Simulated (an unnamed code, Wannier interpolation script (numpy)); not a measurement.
# TiAg: Hall response under strain

How sensitive is the Hall response of TiAg to the lattice?

Program: the unnamed code. Level of theory: PBEsol, plane waves, spinors with spin–orbit coupling; Wannier interpolation. Results are calculated unless marked as measured.

Most raw output is cut from this account.

### 1. The structure

The structure is tetragonal, space group P4/mmm (No. 123). Conventional cell: a = 2.902 Å, b = 2.902 Å, c = 4.077 Å, α = 90.00°, β = 90.00°, γ = 90.00°. Ti has 8 Ag at 2.89 Å and 4 Ti at 2.90 Å nearest. Nearest to Ag lie 8 Ti at 2.89 Å and 4 Ag at 2.90 Å. Farther neighbours are not listed.

The cell is taken from the Crystallography Open Database. 

### 2. SCF on spinors, the unnamed code

Without spin–orbit coupling the anomalous Hall conductivity of a collinear magnet vanishes, so the run uses two-component states. It also sets the energy scale for the windows of the Wannier step. With the coupling on, the direction of the moments lowers the symmetry and decides which components may be finite. A path through the zone is solved too, as a test for the model.

Starting order: parallel moments, majority spin along (0.00, 0.00, 1.00).

input.yaml reads:

```yaml
crystal:
  lattice:
    - [2.902, 0.0, 0.0]
    - [0.0, 2.902, 0.0]
    - [0.0, 0.0, 4.077]
  atoms:
    - { symbol: Ti, position: [0.5, 0.5, 0.5], spin: 1.0, spin_axis: [0.0, 0.0, 1.0] }
    - { symbol: Ag, position: [0.0, 0.0, 0.0] }
kpoints:
  mp_grid: { grid: [7, 7, 5] }
  band_path:
    path:
      - [0.0, 0.0, 0.0]
      - [0.0, 0.5, 0.0]
      - [0.5, 0.5, 0.0]
      - [0.0, 0.0, 0.0]
      - [0.0, 0.0, 0.5]
      - [0.0, 0.5, 0.5]
    npoints: 15
scf:
  occupations: { method: fermi_dirac, width: 0.05 }
  n_extra_bands: 23
  max_iter: 120
hamiltonian:
  xc: pbesol
  pseudopotentials: { kind: nc_fr }
magnetization:
  noncollinear: true
  spin_orbit: true
basis:
  ecutwfc: 910.0
output:
  write_bands: true
  eigenvalues: true
checkpoint:
  write: ck
```

Started as:

```
> dft run input.yaml --threads 2 --pin off --max-ram 5120MiB --backend cpu --events-out ev --progress --plain --runs-dir out
```

Run time: 66 s. Hardware: 2 threads of Arm Neoverse V1, shared host; peak memory 0.63 GiB.

This step gave:

```
Fermi energy  : 15.48 eV
magnetization : 1.032 μB
```

The run ends ferromagnetic, in the typed pattern.

The cutoff lies under the one recommended for these potentials, to save time; total energies need not be converged at it.

### 3. Wannier functions

The dense sums are done on a tight-binding model made from this coarse mesh. The frozen window covers the Fermi energy, where the model has to be best; the outer window reaches high to give the trial orbitals states to project on.

Trial orbitals: Ti 4s, Ti 4p, Ti 3d, Ag 5s, Ag 5p and Ag 4d (36 spinor functions). The windows are counted from the Fermi energy of the run before: outer to 37.4 eV above it, frozen to 3.0 eV.

input.yaml, the sections that differ from step 2:

```yaml
kpoints:
  mp_grid: { grid: [7, 7, 5] }
checkpoint:
  read: ck
  post_process_only: true
output:
  wannier:
    kmesh: [5, 5, 4]
    projections:
      - { species: Ti, l: s, shell: 4 }
      - { species: Ti, l: p, shell: 4 }
      - { species: Ti, l: d, shell: 3 }
      - { species: Ag, l: s, shell: 5 }
      - { species: Ag, l: p, shell: 5 }
      - { species: Ag, l: d, shell: 4 }
    seedname: w
    disentanglement: { window: [7.86, 52.86], frozen_window: [7.86, 18.48] }
# crystal, scf, hamiltonian, magnetization, basis: as in step 2
```

Wall time 2.6 min (2 threads); peak memory 1.3 GiB.

The run warns that some states missed the solver's threshold; the test on the path below shows whether that reached the model.

The run wrote the overlaps, projections and energies for the next step.

### 4. Sums over the zone

The Berry curvature peaks sharply where spin–orbit coupling splits states near the Fermi energy, so the sum is repeated on finer meshes, and a temperature smooths the occupation step.

A script picks the subspace from the projections, lowers the spread by a short descent, and takes spin and orbital operators from the orthonormalised projections. Pairs of states closer than 0.02 eV are damped in the spin and orbital sums (the key broadening serves the optics alone). Meshes are rounded to multiples of the Wannier mesh, and the results are averaged over the point group, which imposes its zeros and equalities. The tops of the windows are set anew from the energies on the Wannier mesh. Vectors are given as (σ_yz, σ_zx, σ_xy). The axis is that of the majority spin, which the programs print as a positive magnetization (up less down electrons); the magnetic moment of electrons points against their spin, so papers that count along it give the other sign.

berry.in reads:

```
seed = w
model = projections
fermi_energy = 15.47557
temperature = 300
threads = 2
electrons = 15
moments = -0.000 -0.000 0.671  -0.000 -0.000 0.073
meshes = 15 15 12  35 35 28  50 50 40
reduce_mesh = true
outer_window = 7.86 52.59
frozen_window = 7.86 18.48
subspace_iterations = 15
spread_steps = 150
start = atomic
broadening = 0.2
plane = -0.0 -0.5 -0.5  0 1 0  0 0 1
plane_points = 61
node_window = 0.2
node_mesh = 14
tight_binding_limit = true
bands_file = bands.tsv
path = 0 0 0  0 0.5 0  0.5 0.5 0  0 0 0  0 0 0.5  0 0.5 0.5
check_window = 1.5
```

Started as:

```
> python berry.py berry.in
```

Elapsed: 98 s, on 2 threads; peak memory 0.43 GiB.

Counting electrons on the dense mesh moves the Fermi energy by +60 meV from the typed one; the mesh and smearing of the self-consistent run and the miss of the model all enter. All sums of the script use the moved value.

The model follows the run's bands within 1.5 eV of the Fermi energy to 15 meV r.m.s. and 110 meV at worst, inside the 50 and 400 meV that were set as limits.

On the meshes from coarse to fine the Hall conductivity along the spin axis at 300 K reads 93, 22 and -47 S/cm. The last step changes it by about 146 %, so the sum is not converged.

On the meshes from coarse to fine the spin Hall component z:xy at 300 K reads -17, -13 and -13 (hbar/e) S/cm. The value is small.

T = 300 K, mesh [50, 50, 40]. Anomalous Hall conductivity, xy against shift of the Fermi energy, zero at the neutral filling:

```csv
shift of the Fermi energy (eV),"anomalous Hall conductivity, xy (S/cm)"
-1.50,-79.1
-1.40,-301
-1.35,-430
-1.25,-681
-1.20,-777
-1.10,-1429
-1.00,-138
-0.95,130
-0.85,2014
-0.75,-258
-0.70,-88.6
-0.60,60.3
-0.55,102
-0.45,394
-0.35,115
-0.30,-59
-0.20,112
-0.10,-41.8
-0.05,-31.6
0.00,-47.1
0.05,-26.3
0.10,-21.2
0.20,4.8
0.30,65
0.35,103
0.45,121
0.55,130
0.60,161
0.70,136
0.75,9.7
0.85,-407
0.95,-74.4
1.00,-15.5
1.10,296
1.20,35
1.25,122
1.35,100
1.40,232
1.50,189
```

T = 300 K, mesh [50, 50, 40]. Table of spin Hall conductivity, z:xy by shift of the Fermi energy, zero at the neutral filling:

```csv
shift of the Fermi energy (eV),"spin Hall conductivity, z:xy ((hbar/e) S/cm)"
-1.50,77.1
-1.35,181
-1.20,502
-1.05,740
-0.95,513
-0.80,877
-0.65,214
-0.50,166
-0.35,97.4
-0.20,65.7
-0.05,-3.5
0.00,-13
0.05,-29.8
0.20,-42.2
0.35,-29.5
0.50,-37.6
0.65,-34.5
0.80,7.5
0.95,-12
1.05,-76.4
1.20,-62
1.35,-27.9
1.50,0.6
```

### 5. The state with spin–orbit coupling, the unnamed code

The cell is changed (axial strain -0.040, counted from the unstrained cell), and the chain is run anew.

Starting order: parallel moments, majority spin along (0.00, 0.00, 1.00).

The cell differs from the one that the last finished run ended in (a 2.902 → 2.962 Å, b 2.902 → 2.962 Å, c 4.077 → 3.914 Å).

input.yaml, the sections that differ from step 3:

```yaml
crystal:
  lattice:
    - [2.96184135, 0.0, 0.0]
    - [0.0, 2.96184135, 0.0]
    - [0.0, 0.0, 3.91392]
  atoms:
    - { symbol: Ti, position: [0.5, 0.5, 0.5], spin: 1.0, spin_axis: [0.0, 0.0, 1.0] }
    - { symbol: Ag, position: [0.0, 0.0, 0.0] }
kpoints:
  mp_grid: { grid: [7, 7, 6] }
  band_path:
    path:
      - [0.0, 0.0, 0.0]
      - [0.0, 0.5, 0.0]
      - [0.5, 0.5, 0.0]
      - [0.0, 0.0, 0.0]
      - [0.0, 0.0, 0.5]
      - [0.0, 0.5, 0.5]
    npoints: 15
output:
  write_bands: true
  eigenvalues: true
checkpoint:
  write: ck
# scf, hamiltonian, magnetization, basis: as in step 3
```

Started as:

```
> dft run input.yaml --threads 2 --pin off --max-ram 5120MiB --backend cpu --events-out ev --progress --plain --runs-dir out
```

Run time: 76 s. Hardware: 2 threads; peak memory 0.63 GiB.

Numbers from this step:

* Fermi energy: 15.49 eV
* magnetization: 1.056 μB

The run ends ferromagnetic, in the typed pattern.

### 6. Overlaps and projections

The Wannier step is made anew for this run.

Trial orbitals: Ti 4s, Ti 4p, Ti 3d, Ag 5s, Ag 5p and Ag 4d (36 spinor functions). The windows are counted from the Fermi energy of the run before: outer to 37.4 eV above it, frozen to 3.0 eV.

input.yaml, the sections that differ from step 5:

```yaml
kpoints:
  mp_grid: { grid: [7, 7, 6] }
checkpoint:
  read: ck
  post_process_only: true
output:
  wannier:
    kmesh: [5, 5, 4]
    projections:
      - { species: Ti, l: s, shell: 4 }
      - { species: Ti, l: p, shell: 4 }
      - { species: Ti, l: d, shell: 3 }
      - { species: Ag, l: s, shell: 5 }
      - { species: Ag, l: p, shell: 5 }
      - { species: Ag, l: d, shell: 4 }
    seedname: w
    disentanglement:
      window: [7.87, 52.87]
      frozen_window: [7.87, 18.49]
      conv_tol: 1.0e-07
      mix: 1.0
    minimise: true
    conv_tol: 1.0e-05
    max_iter: 1500
    write_tb: true
    ahc: { kmesh: [15, 15, 12], sigma_tolerance_s_per_cm: 50.0 }
# crystal, scf, hamiltonian, magnetization, basis: as in step 5
```

Elapsed: 3.6 min, on 2 threads; peak memory 1.3 GiB.

Numbers from this step:

```
gauge-invariant spread                         : 28.20 Å²
total spread                                   : 35.60 Å²
line searches of the spread                    : 69
subspace iterations                            : 85
mean miss of frozen states between mesh points : 0.003738 eV
```

The run warns that some states missed the solver's threshold; the test on the path below shows whether that reached the model.

### 7. Berry-phase sums

The script again builds its own model from the overlaps and sums it.

berry.in reads:

```
seed = w
model = projections
fermi_energy = 15.49034
temperature = 300
threads = 2
electrons = 15
moments = 0.000 -0.000 0.695  -0.000 -0.000 0.067
meshes = 15 15 12  35 35 28  50 50 40
reduce_mesh = true
outer_window = 7.87 52.77
frozen_window = 7.87 18.49
subspace_iterations = 15
spread_steps = 150
start = atomic
l_leaves_out = 2 5  # p shells of the metals
broadening = 0.05
plane = -0.0 -0.5 -0.5  0 1 0  0 0 1
plane_points = 61
node_window = 0.2
node_mesh = 14
tight_binding_limit = true
bands_file = bands.tsv
path = 0 0 0  0 0.5 0  0.5 0.5 0  0 0 0  0 0 0.5  0 0.5 0.5
check_window = 1.5
```

Started as:

```
> python berry.py berry.in
```

It took 84 s on 2 threads; peak memory 0.43 GiB; 2.1 min of CPU time.

Counting electrons on the dense mesh moves the Fermi energy by +46 meV from the typed one; the mesh and smearing of the self-consistent run and the miss of the model all enter. All sums of the script use the moved value.

The model follows the run's bands within 1.5 eV of the Fermi energy to 13 meV r.m.s. and 108 meV at worst, inside the 50 and 400 meV that were set as limits.

On the meshes from coarse to fine the Hall conductivity along the spin axis at 300 K reads 143, -83 and 6 S/cm. The value is small, and the last step changes it by about 89.

On the meshes from coarse to fine the spin Hall component z:xy at 300 K reads -89, -77 and -58 (hbar/e) S/cm. The last step changes it by about 34 %, so the sum is not converged.

### 8. The other members

The remaining members follow the same steps, on meshes that follow the cell. Their meshes and the values on the three meshes of the zone sum are listed; a run whose values don't stand shows the reason.

```csv
run,SCF mesh,Wannier mesh,finest sum,net moment (μB),"Hall value where the run is magnetic, else spin Hall, on the three meshes"
volume strain +0.060,7×7×5,5×5×4,50×50×40,1.10,"128, 84, -45"
axial strain +0.040,7×7×5,5×5×3,55×55×33,0.98,the model's moment is off
volume strain -0.030,7×7×5,5×5×4,55×55×44,1.00,"118, -6, -308"
```

### 9. The runs together

```csv
run,Hall conductivity along the spin axis (S/cm),spin Hall conductivity ((hbar/e) S/cm),"miss along the path near the Fermi energy, r.m.s. (eV)",core-minutes
unstrained,-47,-13,0.0149,11
axial strain -0.040,6,-58,0.0131,12
volume strain +0.060,-45,-12,0.0130,14
volume strain -0.030,-308,-10,0.0152,9.0
```

The runs together. Table of anomalous Hall conductivity by shift of the Fermi energy, zero at the neutral filling:

```csv
shift of the Fermi energy (eV),unstrained (S/cm),axial strain -0.040 (S/cm),volume strain +0.060 (S/cm),volume strain -0.030 (S/cm)
-1.50,-79.1,-499,-71.5,-73.2
-1.35,-430,-1022,-354,-213
-1.20,-777,138,-1129,-192
-1.05,-1058,1809,-355,-30.5
-0.90,831,206,827,184
-0.75,-258,157,433,171
-0.60,60.3,101,166,120
-0.45,394,60.8,-39.7,21.4
-0.30,-59,-177,114,-98.1
-0.15,52.9,32,50.5,58.2
0.00,-47.1,6.4,-44.9,-308
0.15,-8.3,38.3,25.6,-39
0.30,65,26.7,22.4,71
0.45,121,110,94,111
0.60,161,244,128,169
0.75,9.7,23.6,-329,46.7
0.90,-217,34.6,-65.8,-135
1.05,29.5,152,-41.4,-49.5
1.20,35,107,233,-1.6
1.35,100,161,145,-206
1.50,189,-162,-71.8,53.3
```

### 10. Outcome

| Item | Value |
| --- | --- |
| Hall conductivity along the spin axis, unstrained | -47 S/cm, in doubt |
| Hall conductivity along the spin axis, axial strain -0.040 | 6 S/cm, in doubt |
| Hall conductivity along the spin axis, volume strain +0.060 | -45 S/cm, in doubt |
| Hall conductivity along the spin axis, volume strain -0.030 | -308 S/cm, in doubt |

In words: The Hall conductivity along the spin axis spans -308 to 6, but some of these values are in doubt, so no trend is shown. Atoms moved with the cell and were not relaxed. In doubt for unstrained: the Hall value (not converged in the mesh) and the spin Hall value (on the coarsest mesh the averaging over the point group removed a part that isn't small against it). In doubt for axial strain -0.040: the Hall value (not converged in the mesh; on the coarsest mesh the averaging over the point group removed a part that isn't small against it) and the spin Hall value (not converged in the mesh; on the coarsest mesh the averaging over the point group removed a part that isn't small against it). In doubt for volume strain +0.060: the Hall value (not converged in the mesh) and the spin Hall value (its sign changes between the meshes; on the coarsest mesh the averaging over the point group removed a part that isn't small against it). In doubt for volume strain -0.030: the Hall value (not converged in the mesh) and the spin Hall value (on the coarsest mesh the averaging over the point group removed a part that isn't small against it). The net moments of the self-consistent runs, an atom, are 0.52 μB (unstrained), 0.53 μB (axial strain -0.040), 0.55 μB (volume strain +0.060), 0.49 μB (axial strain +0.040) and 0.50 μB (volume strain -0.030). The last mesh step of the sums reaches 302 S/cm, and differences under that aren't resolved. The key l_leaves_out is set in some of the runs alone, so the orbital Hall values in their logs rest on different operators. Some of the Wannier steps also ran the program's own minimisation, which adds to their cost and isn't used in the sums. Axial strain changes the main axis by the stated share at fixed volume. Only the intrinsic part is computed; wherever there are carriers, scattering adds side-jump and skew parts of either sign. The typed magnetic state was kept; it was not shown to be the lowest, and a real sample may order otherwise.

[Logs and program files are shortened in this print: banners, set-up blocks, solver, clock and traceback lines can be left out without a mark of their own.]

[Logs are printed without paths, hosts, clocks, repeated set-up lines and the standing remarks that a program may print on its own settings, such as how far it seeks lower states.]

[Hosts, paths, dates, database ids (printed as entryN), source tags and the programs' standing remarks are cut or masked in the printed files.]

[Where a cell is said to come from a database of computed structures, the database is the Materials Project.]

[Lattice constants of own cells that a recipe calls measured were typed without a cited source.]
